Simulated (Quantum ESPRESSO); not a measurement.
# Ba2CoWO6: which magnetic order is lowest, part 3 of 3

Does Ba2CoWO6 prefer parallel or opposed moments?

Quantum ESPRESSO 7.5; PBE with U = 3.5 eV on Co d (ortho-atomic projectors); plane waves with GBRV 1.5 PBE potentials, no spin-orbit coupling.

So far, absolute magnetization (μB): step 2 (start 1: ferro +) 3.18.

## (4) Start 3: antiferro q=(0,0,1/2) +−

The cell is doubled to 20 atoms to hold this order.

The input, pw.in:

```
&CONTROL
  calculation = 'scf'
  prefix = 'pwscf'
  outdir = './tmp'
  pseudo_dir = './pseudo'
  disk_io = 'nowf'
  tprnfor = .true.
  tstress = .true.
/
&SYSTEM
  ibrav = 0
  celldm(1) = 8
  nat = 20
  ntyp = 5
  ecutwfc = 40
  ecutrho = 280
  nbnd = 110
  occupations = 'smearing'
  smearing = 'fd'
  degauss = 0.00367493
  nspin = 2
  starting_magnetization(1) = 0
  starting_magnetization(2) = 0.1765
  starting_magnetization(3) = -0.1765
  starting_magnetization(4) = 0
  starting_magnetization(5) = 0
/
&ELECTRONS
  conv_thr = 4d-08
  electron_maxstep = 150
  mixing_beta = 0.3
/
ATOMIC_SPECIES
Ba    137.3270 ba_pbe_v1.uspp.F.UPF
Co1    58.9332 co_pbe_v1.2.uspp.F.UPF
Co2    58.9332 co_pbe_v1.2.uspp.F.UPF
W     183.8400 w_pbe_v1.2.uspp.F.UPF
O      15.9990 o_pbe_v1.2.uspp.F.UPF
CELL_PARAMETERS alat
   0.0000000000000    0.9576175325753    0.9576175325753
   0.9576175325753    0.0000000000000    0.9576175325753
   1.9152350651506    1.9152350651506    0.0000000000000
ATOMIC_POSITIONS crystal
Ba      0.2500000000    0.2500000000    0.1250000000
Ba      0.2500000000    0.2500000000    0.6250000000
Ba      0.7500000000    0.7500000000    0.3750000000
Ba      0.7500000000    0.7500000000    0.8750000000
Co1     0.0000000000    0.0000000000    0.0000000000
Co2     0.0000000000    0.0000000000    0.5000000000
W       0.5000000000    0.5000000000    0.2500000000
W       0.5000000000    0.5000000000    0.7500000000
O       0.7375000000    0.2625000000    0.1312500000
O       0.7375000000    0.2625000000    0.6312500000
O       0.2625000000    0.7375000000    0.1312500000
O       0.2625000000    0.7375000000    0.6312500000
O       0.2625000000    0.7375000000    0.3687500000
O       0.2625000000    0.7375000000    0.8687500000
O       0.7375000000    0.2625000000    0.3687500000
O       0.7375000000    0.2625000000    0.8687500000
O       0.2625000000    0.2625000000    0.3687500000
O       0.2625000000    0.2625000000    0.8687500000
O       0.7375000000    0.7375000000    0.1312500000
O       0.7375000000    0.7375000000    0.6312500000
K_POINTS automatic
6 6 3 0 0 0
HUBBARD {ortho-atomic}
U Co1-3d 3.5000
U Co2-3d 3.5000
```

Launch:

```sh
> OMP_NUM_THREADS=1 mpirun -n 4 pw.x -nk 4 -in pw.in > pw.out
```

The log of the run:

```text
     [... lines left out ...]
Program PWSCF v.7.5 starts
     [... lines left out ...]
     number of atoms/cell      =           20
     [... lines left out ...]
     number of electrons       =       174.00
     number of Kohn-Sham states=          110
     kinetic-energy cutoff     =      40.0000  Ry
     charge density cutoff     =     280.0000  Ry
     scf convergence threshold =      4.0E-08
     [... lines left out ...]
     12 Sym. Ops., with inversion, found
     [... lines left out ...]
     number of k points=    16  Fermi-Dirac smearing, width (Ry)=  0.0037
     [... lines left out ...]
     iteration # 24     ecut=    40.00 Ry     beta= 0.30
     [... lines left out ...]
     Magnetic moment per site  (integrated on atomic sphere of radius R)
     atom   1 (R=0.279)  charge=  6.9445  magn= -0.0011
     atom   2 (R=0.279)  charge=  6.9445  magn=  0.0011
     atom   3 (R=0.279)  charge=  6.9445  magn=  0.0011
     atom   4 (R=0.279)  charge=  6.9445  magn= -0.0011
     atom   5 (R=0.207)  charge= 14.5650  magn=  2.5842
     atom   6 (R=0.207)  charge= 14.5650  magn= -2.5841
     atom   7 (R=0.188)  charge=  8.3819  magn=  0.0000
     atom   8 (R=0.188)  charge=  8.3819  magn=  0.0000
     atom   9 (R=0.188)  charge=  5.3359  magn=  0.0542
     atom  10 (R=0.188)  charge=  5.3359  magn= -0.0542
     atom  11 (R=0.188)  charge=  5.3359  magn=  0.0542
     atom  12 (R=0.188)  charge=  5.3359  magn= -0.0542
     atom  13 (R=0.188)  charge=  5.3359  magn= -0.0542
     atom  14 (R=0.188)  charge=  5.3359  magn=  0.0542
     atom  15 (R=0.188)  charge=  5.3359  magn= -0.0542
     atom  16 (R=0.188)  charge=  5.3359  magn=  0.0542
     atom  17 (R=0.188)  charge=  5.3359  magn= -0.0542
     atom  18 (R=0.188)  charge=  5.3359  magn=  0.0542
     atom  19 (R=0.188)  charge=  5.3359  magn=  0.0542
     atom  20 (R=0.188)  charge=  5.3359  magn= -0.0542
     [... lines left out ...]
     Tr[ns(  5)] (up, down, total) =   4.96485  2.31139  7.27624
     [... lines left out ...]
     Tr[ns(  6)] (up, down, total) =   2.31145  4.96485  7.27630
     [... lines left out ...]
     the Fermi energy is    11.7396 ev
!    total energy              =   -1585.30852103 Ry
     estimated scf accuracy    <          5.9E-09 Ry
     smearing contrib. (-TS)   =      -0.00735965 Ry
     [... lines left out ...]
     total magnetization       =     0.00 Bohr mag/cell
     absolute magnetization    =     6.22 Bohr mag/cell
     convergence has been achieved in  24 iterations
     [... lines left out ...]
     Total force =     0.081367     Total SCF correction =     0.000185
     [... lines left out ...]
          total   stress  (Ry/bohr**3)                   (kbar)     P=       52.96
     [... lines left out ...]
```

The job ended after 12 min (4 MPI ranks of Arm Neoverse V2, shared host; peak memory 2.1 GiB; 48 min of CPU time).

Spin moment in the atom's sphere by atom:

| atom | spin moment in the atom's sphere (μB) |
| --- | --- |
| Ba1 | 0.00 |
| Ba2 | 0.00 |
| Ba3 | 0.00 |
| Ba4 | 0.00 |
| Co5 | 2.58 |
| Co6 | -2.58 |
| W7 | 0.00 |
| W8 | 0.00 |
| O9 | 0.05 |
| O10 | -0.05 |
| O11 | 0.05 |
| O12 | -0.05 |
| O13 | -0.05 |
| O14 | 0.05 |
| O15 | -0.05 |
| O16 | 0.05 |
| O17 | -0.05 |
| O18 | 0.05 |
| O19 | 0.05 |
| O20 | -0.05 |

Read from the output:

| Item | Value |
| --- | --- |
| smearing term TS | 0.1001 eV |
| pressure | 5.295 GPa |
| magnetization | 0 μB |
| absolute magnetization | 6.224 μB |
| final state | antiferromagnetic |

## (5) Ranking

An order is kept where moments of 0.15 μB or more survive with the typed signs; meshes match where a doubled cell samples the same k points as the first cell.

Orders:

| start | final state | typed order kept | energy over the lowest (meV a seeded atom) | largest site moment (μB) | net moment (μB a cell of the first run) | mesh matched | CPU time (s) |
| --- | --- | --- | --- | --- | --- | --- | --- |
| ferro + | ferromagnetic | yes | 749.2 | 2.587 | 3 | yes | 360.1 |
| antiferro q=(0,1/2,1/2) +- | antiferromagnetic | yes | 0 | 2.626 | 0 | yes | 2818 |
| antiferro q=(0,0,1/2) +- | antiferromagnetic | yes | 772.3 | 2.584 | 0 | yes | 2862 |

## (6) Fillings of the first corrected shells

| start | type | spin | occupation numbers |
| --- | --- | --- | --- |
| ferro + | Co | up | 0.992 0.992 0.992 0.995 0.995 |
| ferro + | Co | down | 0.115 0.115 0.694 0.694 0.694 |
| antiferro q=(0,1/2,1/2) +- | Co1 | up | 0.992 0.992 0.995 0.995 0.995 |
| antiferro q=(0,1/2,1/2) +- | Co1 | down | 0.048 0.110 0.138 0.976 0.976 |
| antiferro q=(0,1/2,1/2) +- | Co2 | up | 0.048 0.110 0.138 0.976 0.976 |
| antiferro q=(0,1/2,1/2) +- | Co2 | down | 0.992 0.992 0.995 0.995 0.995 |
| antiferro q=(0,0,1/2) +- | Co1 | up | 0.992 0.992 0.992 0.994 0.994 |
| antiferro q=(0,0,1/2) +- | Co1 | down | 0.118 0.118 0.690 0.690 0.695 |
| antiferro q=(0,0,1/2) +- | Co2 | up | 0.118 0.118 0.690 0.690 0.695 |
| antiferro q=(0,0,1/2) +- | Co2 | down | 0.992 0.992 0.992 0.994 0.994 |

## (7) Results

```yaml
moments_largest_by_run: 2.59, 2.63, 2.58 μB
spread_of_the_energies_of_the_runs_with_moments: 772 meV a seeded atom
```

What this shows: Under a U these runs seem to end in unlike orbital states: the fillings of their corrected shells differ, or their energies lie too far apart for exchange alone. The differences are then no exchange energies, and the ranking says little of the magnetic order. Seeding all runs from one set of occupation matrices is the usual remedy.

[Logs and program files are shortened in this print: banners, set-up blocks, solver, clock and traceback lines can be left out without a mark of their own.]

[Logs are printed without paths, hosts, clocks, repeated set-up lines and the standing remarks that a program may print on its own settings, such as how far it seeks lower states.]

[Hosts, paths, dates, database ids (printed as entryN), source tags and the programs' standing remarks are cut or masked in the printed files.]

[Where a cell is said to come from a database of computed structures, the database is the Materials Project.]
